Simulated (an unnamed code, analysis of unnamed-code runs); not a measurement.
# V_H in MgH2 (P4_2/mnm), charge 0, part 2 of 2

Aim: the structure, spin and electronic states of V_H in MgH2 (P4_2/mnm) with charge 0. The model is a cell of 96 host atoms with 1 H taken out.

unnamed code; plane-wave PAW DFT, PBEsol; relaxation and single points of a defect supercell.

So far: The starting structure; Relaxation, PBEsol.

## (3) Single point on the relaxed structure

Level of this step: plane-wave PAW DFT, PBEsol; single point of a neutral defect supercell on the structure relaxed with PBEsol (unnamed code).

This run also reports how far each state near the gap is spread, and the spin density at the nuclei.

The input, q0_M1.point/input.yaml:

```yaml
crystal:
  checkpoint: "../q0_M1.relax_smeared.run"
  host: checkpoint
basis:
  ecutwfc: 420
  xc_grid: 2
hamiltonian:
  xc: pbesol
kpoints:
  mp_grid: { grid: [1, 1, 1] }
magnetization:
  spin_polarized: true
  initial_magnetization: 1
  spin_locking: { lock_magnetization: hard }
scf:
  occupations: { method: fermi_dirac, width: 0.01 }
  max_iter: 80
output:
  forces: true
  eigenvalues: true
  charged_corrections:
    epsilon: [4.16, 4.16, 4.21]
    static_epsilon: [11.89, 11.89, 8.5]
    defect_position: [0.472772, 0.277228, 0.625]
  eigenstates: { localisation: true }
  populations: true
  efg: {}
  band_densities: [{ bands: [v1, v1] }, { bands: [c1, c1] }]
  write_density: true
  write_potential: true
  volumetric_format: npy
  elf: true
checkpoint:
  read: "../q0_M1.relax_smeared.run"
  write: "../q0_M1.point.run"
  compress: false
  write_wavefunctions: false
  write_every: 100000
```

The run is started by

```bash
$ dft run input.yaml --threads 4 --pin off --max-ram 7536MiB --backend cpu --events-out ev --progress --plain --runs-dir out
```

Numbers of over 12 decimals in the logs are rounded to 6 here.

Log:

```text
[...]
crystal.checkpoint: the structure is that of <dir>, a `relax` run, at its step 5: its result, under pbesol at a charge of 0 e; 95 atoms read, 0 with a starting moment; crystal.structure_sha256 for this input is
[...]
Crystal: 95 atoms, lattice volume = 964.652 Å³
Basis set: ecut = 420 eV, 18765 PW (Γ), exchange–correlation on 150×150×180 points (8 copies of the dense FFT grid, shifted against one another)
Bands: 287, of which v1, the nominal top of the filled ones, is band 192 counted from 1 (191 counted from 0)
Symmetry: 1 space group operations
[...]
k-points: 1
[...]
Starting moments: Σ|m| = 1 μB on 95 of 95 sites; this step starts from the density that it was given
[...]
SCF iter   1: F=—  HF=-62187.735173 eV  |F-HF|=—  |Δ(HF+E_count)|=         —  Δρ=3.86e-7 (↑3.86e-7 ↓3.59e-7)  dr2=5.38e-9  dr2_m=3.35e-11  M=1.000 μB ∫|m|=1.055 μB  β_m=0.30  ethr=4.45e-12  ⟨swp⟩=5.0  Hψ=1358  notcnv=0
[...]
SCF iter   2: F=-62187.735173 eV  HF=-62187.735173 eV  |F-HF|=1.71e-9  |Δ(HF+E_count)|=   1.27e-9  Δρ=2.90e-7 (↑2.90e-7 ↓2.72e-7)  dr2=3.14e-9  dr2_m=1.86e-11  M=1.000 μB ∫|m|=1.055 μB  ethr=1.40e-12  ⟨swp⟩=5.0  Hψ=1858  notcnv=0
SCF 1 converged in 2 iterations: F = -62187.735173 eV  dr2 = 3.14e-9
[...]
SCF converged after 2 iterations
Magnetization: 1.0000 μB (192.0000 up, 191.0000 down)
Absolute magnetization: 1.0542 μB (∫|ρ↑−ρ↓|, with the PAW one-centre terms)
[...]
Per-site moments (μB) at R_I (Å): [(0.000909797, 0.795417), (0.000356055, 0.792847), (0.000105931, 0.796037), [... 92 left out ...]
Free energy (F): -62187.735173 eV
[...]
Internal energy: -62187.735173 eV  (E = F + TS)
E sigma→0 (E₀):  -62187.735173 eV
Fermi energy:    4.677479 (↑ 4.889157, ↓ 3.553491) eV
[...]
--- Forces (eV/Å), atoms counted from 1 ---
  atom   1  Mg    -0.00022614     0.00054137     0.00033268
  atom   2  Mg    -0.00016161     0.00017840     0.00012946
  [... 13 atoms left out ...]
  atom  16  Mg     0.00003074    -0.00025303     0.00025621
  [... 4 atoms left out ...]
  atom  21  H     -0.00038494     0.00053775     0.00014550
  [... 1 atom left out ...]
  atom  23  H      0.00048518    -0.00089899    -0.00018165
  [... 33 atoms left out ...]
  atom  57  H      0.00021969     0.00026019    -0.00048938
  [... 2 atoms left out ...]
  atom  60  Mg    -0.00085629     0.00092904     0.00027124
  [... 3 atoms left out ...]
  atom  64  H      0.00044887    -0.00036061     0.00015733
  atom  65  H      0.00054210    -0.00037938    -0.00018511
  [... 2 atoms left out ...]
  atom  68  H      0.00016233     0.00001391     0.00006311
  [... 17 atoms left out ...]
  atom  86  Mg     0.00005163    -0.00087887    -0.00009571
  [... 5 atoms left out ...]
  atom  92  H     -0.00045273     0.00023249     0.00016824
  [... 3 atoms left out ...]
  max |Σ_I F_I| component: 1.18e-5 eV/Å
--- PAW observables at the nuclei: V_zz in 10²¹ V/m², potentials from the cell's mean, atoms counted from 1 ---
  [... 30 lines on atoms farther from the defect left out ...]
  atom  16  Mg V_zz =    +0.896106   η = 0.2296   by run symmetry: allowed
            electrostatic potential = -1097.009898 V   contact ρ = 7763.267680 e/Å³   contact ρ_s (e/Å³): all electrons +0.808498, valence +0.803313
  [... 8 lines on atoms farther from the defect left out ...]
  atom  21  H  V_zz =    -0.543131   η = 0.6039   by run symmetry: allowed
[...]
atom  23  H  V_zz =    -0.519373   η = 0.3491   by run symmetry: allowed
[...]
atom  57  H  V_zz =    -0.549698   η = 0.6020   by run symmetry: allowed
[...]
atom  60  Mg V_zz =    -0.847416   η = 0.5061   by run symmetry: allowed
[...]
atom  64  H  V_zz =    -0.549879   η = 0.6010   by run symmetry: allowed
[...]
atom  65  H  V_zz =    -0.549822   η = 0.6004   by run symmetry: allowed
[...]
atom  68  H  V_zz =    -0.549800   η = 0.6010   by run symmetry: allowed
[...]
atom  86  Mg V_zz =    +0.895240   η = 0.2328   by run symmetry: allowed
[...]
atom  92  H  V_zz =    -0.543073   η = 0.6038   by run symmetry: allowed
[...]
--- Band table (eV) ---
[...]
--- Löwdin populations: 95 sites ---
  site symbol       q [e]    m [muB]
     0     Mg      8.5706     0.0049
     1     Mg      8.5668     0.0003
  [... 13 atoms left out ...]
    15     Mg      8.6846     0.1325
  [... 4 atoms left out ...]
    20      H      1.6699     0.0110
  [... 1 atom left out ...]
    22      H      1.6650     0.0313
  [... 33 atoms left out ...]
    56      H      1.6707     0.0110
  [... 2 atoms left out ...]
    59     Mg      8.6948     0.1571
  [... 3 atoms left out ...]
    63      H      1.6707     0.0110
    64      H      1.6707     0.0110
  [... 2 atoms left out ...]
    67      H      1.6707     0.0110
  [... 17 atoms left out ...]
    85     Mg      8.6847     0.1326
  [... 5 atoms left out ...]
    91      H      1.6699     0.0110
  [... 3 atoms left out ...]
  spilling = 0.007757 (of n_electrons = 383.000000)
--- Band densities, each state counted as filled ---
  window                                       electrons  max residual (eV)  cut levels
  bands: [v1, v1]                    1.000000 + 1.000000             3.3e-5           0
  bands: [c1, c1]                    1.000000 + 1.000000             5.7e-6           0
```

Run time: 9.8 s. Hardware: 4 threads of Intel Xeon 6975P-C (Granite Rapids), shared host; peak memory 1.9 GiB; 36 s of CPU time.

From eigenstates.tsv, first k-point; energies on the run's zero. The participation number counts the atoms that a state is spread over, of 95; bands count from 0.

```
spin  band  energy (eV)  occupation  participation  largest share on  share
down   185        1.654        1.00           34.2               H31   0.04
down   186        1.655        1.00           33.7               H30   0.04
down   187        1.657        1.00           26.1               H70   0.06
down   188        1.657        1.00           29.8               H35   0.07
down   189        1.856        1.00           37.2               H95   0.06
down   190        1.891        1.00           39.3               H64   0.03
down   191        5.216        0.00           17.5              Mg16   0.12
down   192        5.673        0.00           74.9               Mg4   0.02
down   193        5.687        0.00           71.8              Mg60   0.04
down   194        5.876        0.00           86.2               H12   0.01
down   195        5.880        0.00           84.5               H91   0.02
  up   186        1.644        1.00           33.9               H35   0.04
  up   187        1.651        1.00           26.1               H70   0.06
  up   188        1.652        1.00           26.2               H35   0.06
  up   189        1.847        1.00           36.7               H95   0.07
  up   190        1.880        1.00           39.3               H28   0.03
  up   191        4.139        1.00           12.4              Mg60   0.16
  up   192        5.644        0.00           75.0              Mg16   0.02
  up   193        5.649        0.00           74.6              Mg60   0.03
  up   194        5.843        0.00           86.2               H18   0.01
  up   195        5.845        0.00           86.3               H23   0.01
  up   196        6.381        0.00           78.8               H92   0.02
```

Under PBEsol at the zone centre alone, the highest filled state is spin up, spread over 12 of 95 atoms, and the lowest empty one, 1.08 eV above it, is spin down, spread over 17 of 95 atoms.

Löwdin populations of the atoms near the centre, and their excess over far atoms of the same element, which can also hold differences between inequivalent host sites (the log counts sites from 0):

```
atom  distance from the centre (Å)  electrons  excess
Mg60                          1.91      8.695   0.127
Mg16                          1.96      8.685   0.117
Mg86                          1.96      8.685   0.117
 H23                          2.44      1.665  -0.009
 H64                          2.72      1.671  -0.004
 H65                          2.72      1.671  -0.004
 H68                          2.73      1.671  -0.004
 H57                          2.73      1.671  -0.004
```

The atoms' spheres hold 0.18 of the 1 μB, none over 0.02 μB.

Contact couplings A = (2/3) μ0 ge μB gN μN ρs / (2S h), for each element's most abundant magnetic isotope:

```
atom  isotope  distance from the centre (Å)  contact spin density (e/Å³)  A (MHz)
Mg60     25Mg                          1.91                        0.864    -35.0
Mg86     25Mg                          1.96                        0.810    -32.9
Mg16     25Mg                          1.96                        0.808    -32.8
 H12       1H                          6.79                       0.0327     21.6
 H23       1H                          2.44                       0.0325     21.5
 H57       1H                          2.73                       0.0208     13.8
 H68       1H                          2.73                       0.0208     13.8
 H64       1H                          2.72                       0.0208     13.7
 H65       1H                          2.72                       0.0207     13.7
 H21       1H                          2.73                       0.0196     13.0
```

Spin density in the ab plane at fractional z = 0.625, through the centre, with atoms of Mg and H within 0.45 Å of it.

Ten even steps from '_' (-0.003 e/Å³) to '@' (0.079 e/Å³), each cell a mean:
```
______________________________....__________________________
____________________________________________________________
____________________________________________________________
____________________________________________________________
____________________________________________________________
____________________________________________________________
____________________________________________________________
____________________________________________________________
____________________________________________________________
____________________________________________________________
__________........____________....__________________________
__________....::::..____________..__________________________
____________..::::__________________________________________
______________________..::::....____________________________
____________________..--==++==--::..________________________
__________________..--++##%%##**==::..______________________
__________________..--**%%@@@@%%**--..______________________
____________________::++##@@@@@@##++::..____________________
__________......____..--==**%%%%##++--..______..____________
______________________..::--++**++--..______________________
__________________________..::::::..__..____________________
______________________________________..____________________
____________________________________________________________
______________________________..____________________________
```
Columns run along a (10.8 Å), rows up along b (10.8 Å). Atoms in or near the plane, at fractional coordinates: Mg at (0.13, 0.12), H at (0.25, 0.25), H at (0.00, 0.00), H at (0.28, 0.47), Mg at (0.13, 0.62), H at (0.25, 0.75), H at (0.47, 0.78), H at (0.00, 0.50), H at (0.28, 0.97), Mg at (0.62, 0.13), H at (0.75, 0.25), H at (0.97, 0.28), H at (0.50, 0.00), H at (0.78, 0.47) and more.

ELF of down spins in the ab plane at fractional z = 0.625, through the centre, with atoms of Mg and H within 0.45 Å of it. It is the smooth field of the valence electrons, not physical close to the nuclei.

Ten even steps from '0' (0.11 × 1e-1) to '9' (9.98 × 1e-1), each cell a mean:
```
999513999994027999513999993027
576301699994001576201699984001
111000136653222111000135653222
630002310013788730013320013788
982048984004999982048984004999
994159999512899994159999513899
951017999931489951017999931489
312321699930024412321699830024
103223035310011103223034310011
722333011000157621333011100257
994111157510389994111267620389
999402799972279999402899972279
999612899995138999613999994027
576301599997102787301599994001
111000146887200232000135653222
630002321123200000013320013788
982038984100000000269984004999
994149999620000000389999513899
951017999961000000028999931489
312321699951000003321699830024
103233035410025203233034300011
722333011000279832333011100267
984111267510499994111267620399
999402899971289999402899971279
```
Columns run along a (10.8 Å), rows up along b (10.8 Å). Atoms in or near the plane, at fractional coordinates: Mg at (0.13, 0.12), H at (0.25, 0.25), H at (0.00, 0.00), H at (0.28, 0.47), Mg at (0.13, 0.62), H at (0.25, 0.75), H at (0.47, 0.78), H at (0.00, 0.50), H at (0.28, 0.97), Mg at (0.62, 0.13), H at (0.75, 0.25), H at (0.97, 0.28), H at (0.50, 0.00), H at (0.78, 0.47) and more.

Valence density in the ab plane at fractional z = 0.625, through the centre, with atoms of Mg and H within 0.45 Å of it. It is the smooth field of the valence electrons, not physical close to the nuclei.

Ten steps, logarithmic in the rise over the least value, from '0' (0 e/Å³) to '9' (21 e/Å³), each cell a mean:
```
221000134310001221000134310001
000000012211000000000012211000
000000001110000000000001110000
000000000000111000000000000111
210000111000133210001111000133
310001232100134310001232100134
211001232100012211001232100012
014641111100000014651111100000
016995100000000016995100000000
114896100000000114896100000000
221232111000012221232111000012
331000122200012331000123210012
221000134310001221000134310001
000000012211000010000012211000
000000001110000000000001110000
000000000000000000000000000111
210000111000000000001111000133
310001232100000000001232100134
211001232100000000001232100012
014641121100000014651111000000
016995100000000016995100000000
114896100000001114895100000001
221232111000012221232111000012
331000123200012331000123200012
```
Columns run along a (10.8 Å), rows up along b (10.8 Å). Atoms in or near the plane, at fractional coordinates: Mg at (0.13, 0.12), H at (0.25, 0.25), H at (0.00, 0.00), H at (0.28, 0.47), Mg at (0.13, 0.62), H at (0.25, 0.75), H at (0.47, 0.78), H at (0.00, 0.50), H at (0.28, 0.97), Mg at (0.62, 0.13), H at (0.75, 0.25), H at (0.97, 0.28), H at (0.50, 0.00), H at (0.78, 0.47) and more.

From the caveats of place-levels on the PBEsol run of this state at the zone centre alone, each cut to its opening words:

- charge 0 (1 μB): its only k-point is the zone centre, where a defect's energies can be off by tenths of an eV or more
- charge 0 (1 μB): flagged: stability check not made

## (4) Outcome

```yaml
charge: 0
total_moment: 1.00 μB, locked in the input
energy_gained_in_the_first_finished_relaxation_of_this_state_as_set_up: 0.52 eV, from the randomly displaced start
largest_displacement_from_the_ideal_sites: 0.03 Å
atoms_nearest_to_the_centre: Mg 1.91, Mg 1.96, Mg 1.96, H 2.44, H 2.72, H 2.72, H 2.73, H 2.73, H 2.73, H 2.73, H 2.73, H 2.73 Å
highest_filled_state_at_the_first_k_point: spin up, spread over 12 of 95 atoms
lowest_empty_state_at_the_first_k_point: 1.08 eV above it, spin down, spread over 17 of 95 atoms
largest_contact_hyperfine_coupling: -35 MHz (25Mg, Mg60)
```

In words: At charge 0 the cell relaxes by 0.52 eV from its start (a figure that depends in part on that start) in its first finished relaxation; after the last one (PBEsol) atoms stand up to 0.03 Å from the ideal sites; at the first k-point the highest filled state is spread over 12 of 95 atoms and the lowest empty one lies 1.08 eV above it. place-levels (PBEsol) holds charge 0 at 1 μB, and puts (+1/0) at 2.40 eV above the valence top, with a gap of 3.47 eV. The energy fell by 0.524 eV from the randomly displaced start; against the sites as typed, H23 ends farthest off, by 0.03 Å, once the mean shift is taken out. Limits: sampling at the zone centre alone can move energies of charged and open-shell states by tenths of an eV or more in cells of this size; PBEsol makes the gap too small and tends to spread out bound carriers.

[Logs are printed without paths, hosts, clocks, repeated set-up lines and the standing remarks that a program may print on its own settings, such as how far it seeks lower states.]

[Hosts, paths, dates, database ids (printed as entryN), source tags and the programs' standing remarks are cut or masked in the printed files.]

[A defect's name tells the site on which it was built; relaxed atoms can leave that site.]

[For some hosts the program warned that the k-mesh of the response run may be too coarse for force constants and the static dielectric constant; such warnings are not shown here.]
